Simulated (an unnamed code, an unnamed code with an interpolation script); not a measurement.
# Cs2GeF6 (Fm-3m): quasiparticle bands by Wannier interpolation, part 2 of 2

Aim: the G0W0 bands of Cs2GeF6 (Fm-3m) along the symmetry lines, with the gap off the mesh.

unnamed code; LDA, Wannier functions and G0W0, plane waves, PAW. Known limits of the many-body steps: not at the basis limit; no spin-orbit coupling.

So far. Step 3 (Wannier functions (Cs:6s Cs:5p F:2p Ge:4s) on 8×8×8): Near the gap the model misses directly solved bands by 1.4 meV r.m.s. and by 30 meV at most in the window tested. This tests the starting bands, not the corrections carried with them. Step 4 (G0W0 at every point of the mesh: 4×4×4 mesh, 757 empty …): The gap on the mesh goes from 6.31 eV to 10.35 eV, a correction of +4.04 eV.

The database entry behind the starting cell is an old determination (1927), so it need not match the best structure at ambient conditions.

### Step 5. Interpolating the corrections (continued)

Minima of the lowest conduction band, from levels solved directly at the displaced points, plus the interpolated correction; masses are left empty at degenerate points, on flat bands and where the interpolated correction rules the curvature; G0W0 masses are rough. Conduction valleys, by row:

| point | k (reciprocal lattice) | valleys in the zone | G0W0 level above the valence top (eV) | LDA level above the valence top (eV) | G0W0 principal masses (m_e) | LDA principal masses (m_e) |
| --- | --- | --- | --- | --- | --- | --- |
| Γ | 0.000 0.000 0.000 | 1 | 10.35 | 6.313 | 0.589 0.589 0.589 | 0.559 0.559 0.559 |

Second differences of levels solved directly at the displaced points, plus the interpolated correction, at the quasiparticle band edges; no spin-orbit coupling; left empty where the band is flat or the interpolated correction rules the curvature. Effective masses, by row:

| carrier | point | Cartesian direction | band | LDA mass (m_e) | G0W0 mass (m_e) |
| --- | --- | --- | --- | --- | --- |
| hole | Γ | 111 | 35 | 14.07 | 12.83 |
| electron | Γ | 100 | 38 | 0.558 | 0.59 |
| electron | Γ | 010 | 38 | 0.558 | 0.59 |
| electron | Γ | 001 | 38 | 0.558 | 0.59 |
| electron | Γ | 110 | 38 | 0.558 | 0.59 |
| electron | Γ | 111 | 38 | 0.558 | 0.59 |

The density of states has structure finer than the step of the table below, so its rows give means over 1 eV, whole bins alone (the curve runs from -6 to 12.6 eV). Peaks (eV: height): G0W0 -4.2: 20.1, -3.2: 15.4, -1.6: 10.1, -0.8: 35.4, 0.0: 21.1; LDA -4.0: 22.8, -3.2: 15.3, -1.5: 10.8, -0.7: 29.5, 0.0: 21.3, 9.7: 4.59.

Wannier model on a dense mesh, Gaussian width 0.15 eV. Limits: finite bands, cutoff and mesh; no spin-orbit coupling. The density of states by energy, zero at the valence-band top of each set; means over each step; values in states/eV/cell:

| energy (eV) | G0W0 | LDA |
| --- | --- | --- |
| -5 | 0.968 | 0.00887 |
| -4 | 11.2 | 11.7 |
| -3 | 5.86 | 6.30 |
| -2 | 4.63 | 3.78 |
| -1 | 14.6 | 15.7 |
| 0 | 8.81 | 8.49 |
| 1 | 0 | 0 |
| 2 | 0 | 0 |
| 3 | 0 | 0 |
| 4 | 0 | 0 |
| 5 | 0 | 0 |
| 6 | 0 | 0.0348 |
| 7 | 0 | 0.740 |
| 8 | 0 | 1.22 |
| 9 | 0 | 0.427 |
| 10 | 0.0237 | 2.94 |
| 11 | 0.349 | 2.23 |
| 12 | 1.03 | 0.331 |

Corrections by starting level (eV, on the run's own energy scale, so only their differences matter):

| start | correction |
| --- | --- |
| -4.32 | −2.52 |
| -4.05 | −2.43 |
| -3.92 | −2.47 |
| -3.76 | −2.45 |
| -3.27 | −2.22 |
| -3.03 | −2.24 |
| -1.62 | −2.30 |
| -1.15 | −2.24 |
| -0.97 | −2.06 |
| -0.75 | −2.24 |
| -0.69 | −2.24 |
| -0.58 | −2.16 |
| -0.43 | −2.16 |
| -0.03 | −2.20 |
| 0.00 | −2.20 |
| 7.02 | +2.06 |
| 9.03 | +1.88 |

### Step 6. LDA+SOC bands, for comparison

The many-body steps leave out spin-orbit coupling, so its effect is taken from a two-component run, with twice the bands.

This step: DFT, LDA with spin-orbit coupling, plane waves, PAW; PAW set soft_1.

input.yaml reads:

```yaml
crystal:
  lattice:
    - [0.0, 4.495, 4.495]
    - [4.495, 0.0, 4.495]
    - [4.495, 4.495, 0.0]
  atoms:
    - { symbol: Cs, position: [0.25, 0.25, 0.25] }
    - { symbol: Cs, position: [0.75, 0.75, 0.75] }
    - { symbol: Ge, position: [0.0, 0.0, 0.0] }
    - { symbol: F, position: [0.8, 0.2, 0.2] }
    - { symbol: F, position: [0.2, 0.8, 0.2] }
    - { symbol: F, position: [0.2, 0.8, 0.8] }
    - { symbol: F, position: [0.8, 0.2, 0.8] }
    - { symbol: F, position: [0.2, 0.2, 0.8] }
    - { symbol: F, position: [0.8, 0.8, 0.2] }
kpoints:
  mp_grid: { grid: [4, 4, 4] }
  band_path:
    path:
      - [[0.0, 0.0, 0.0], [0.5, 0.0, 0.5], [0.625, 0.25, 0.625]]
      - [[0.375, 0.375, 0.75], [0.0, 0.0, 0.0], [0.5, 0.5, 0.5], [0.5, 0.25, 0.75], [0.5, 0.0, 0.5]]
    npoints: 10
hamiltonian:
  xc: lda
  pseudopotentials: { kind: paw_fr, paw: { folder: soft_1 }, xc_functional: pbe }
scf:
  occupations: { method: fermi_dirac, width: 0.02 }
  n_extra_bands: 14
magnetization:
  noncollinear: true
  spin_orbit: true
output:
  eigenvalues: true
  forces: true
  stress: true
```

Run with:

```sh
> dft run input.yaml --threads 2 --pin off --max-ram 92160MiB --backend cuda --events-out ev --progress --plain --runs-dir out --devices 1 --max-vram 13GiB
```

The job ended after 14 s (1 × NVIDIA H100 80GB HBM3 (shared by 6 runs) with 2 threads of AMD EPYC 7R13 (Zen 3), shared host; peak memory 1.7 GiB).

Numbers from this step:

| Quantity | Value |
| --- | --- |
| pressure | -1.523 GPa |
| filled bands | 74 |
| gap | 6.304 eV |
| valence top at | Γ |
| conduction bottom at | Γ |
| least direct gap | 6.304 eV |

The gap stands −0.01 eV against LDA.

Electronic bands along the path, in eV, zero at the top of the highest nominally filled band:

| point | band 71 | band 72 | band 73 | band 74 | band 75 | band 76 | band 77 | band 78 |
| --- | --- | --- | --- | --- | --- | --- | --- | --- |
| Γ | 0.00 | 0.00 | 0.00 | 0.00 | 6.30 | 6.30 | 8.66 | 8.66 |
| halfway | -0.02 | -0.02 | -0.01 | -0.01 | 7.01 | 7.01 | 8.95 | 8.95 |
| X | -0.05 | -0.05 | -0.02 | -0.02 | 7.92 | 7.92 | 8.88 | 8.88 |
| halfway | -0.05 | -0.05 | -0.02 | -0.02 | 7.93 | 7.93 | 8.97 | 8.97 |
| U | -0.05 | -0.05 | -0.02 | -0.02 | 7.91 | 7.91 | 9.02 | 9.02 |
| jump to K | -0.05 | -0.05 | -0.02 | -0.02 | 7.91 | 7.91 | 9.02 | 9.02 |
| halfway | -0.02 | -0.02 | -0.01 | -0.01 | 7.08 | 7.08 | 8.99 | 8.99 |
| Γ | 0.00 | 0.00 | 0.00 | 0.00 | 6.30 | 6.30 | 8.66 | 8.66 |
| halfway | -0.02 | -0.02 | 0.00 | 0.00 | 6.85 | 6.85 | 9.02 | 9.02 |
| L | -0.04 | -0.04 | -0.01 | -0.01 | 7.63 | 7.63 | 8.60 | 8.60 |
| halfway | -0.04 | -0.04 | -0.02 | -0.02 | 7.77 | 7.77 | 8.81 | 8.81 |
| W | -0.04 | -0.04 | -0.03 | -0.03 | 7.95 | 7.95 | 9.11 | 9.11 |
| halfway | -0.05 | -0.05 | -0.02 | -0.02 | 7.93 | 7.93 | 9.01 | 9.01 |
| X | -0.05 | -0.05 | -0.02 | -0.02 | 7.92 | 7.92 | 8.88 | 8.88 |

### Step 7. Results

```json
{
  "LDA gap": "6.31 eV",
  "G0W0 gap over the zone": "10.35 eV, direct",
  "least direct G0W0 gap, in the model": "10.35 eV",
  "with the spin-orbit change": "10.34 eV",
  "GW settings": "4×4×4 mesh, 757 empty bands, screening to 150 eV, PAW set soft_1 files",
  "known limits": "not at the basis limit; no spin-orbit coupling"
}
```

The Wannier model follows the LDA bands to 1 meV r.m.s. near the gap. The G0W0 gap over the zone is 10.35 eV, direct, from Γ to Γ; on the mesh alone it is 10.35 eV, nearly the same. The valence width in the model goes from 4.32 eV to 4.65 eV. At the band edge the lightest electron mass is 0.56 m_e at the start and 0.59 m_e in G0W0; the G0W0 masses rest on corrections from the 4×4×4 mesh alone and are rough. LDA+SOC gives a gap of 6.30 eV on the same path, a spin-orbit change of −0.01 eV that would bring the G0W0 gap to 10.34 eV. Bands and cutoff are finite, so the gap is not at the basis limit. The miss can reach some tenths of an eV and take either sign; the mesh is an error of its own. Above the frozen window of the model the interpolated levels need not meet the computed ones, even at points of the mesh.

[Paths, hosts, dates, memory and timing lines, banners, echoed tables and standing remarks are left out of the program output.]

[Logs are printed without paths, hosts, clocks, repeated set-up lines and the standing remarks that a program may print on its own settings, such as how far it seeks lower states.]

[Runs of the session that timed out or met a known fault of the program may be left out.]

[Hosts, paths, dates, database ids (printed as entryN), source tags and the programs' standing remarks are cut or masked in the printed files.]
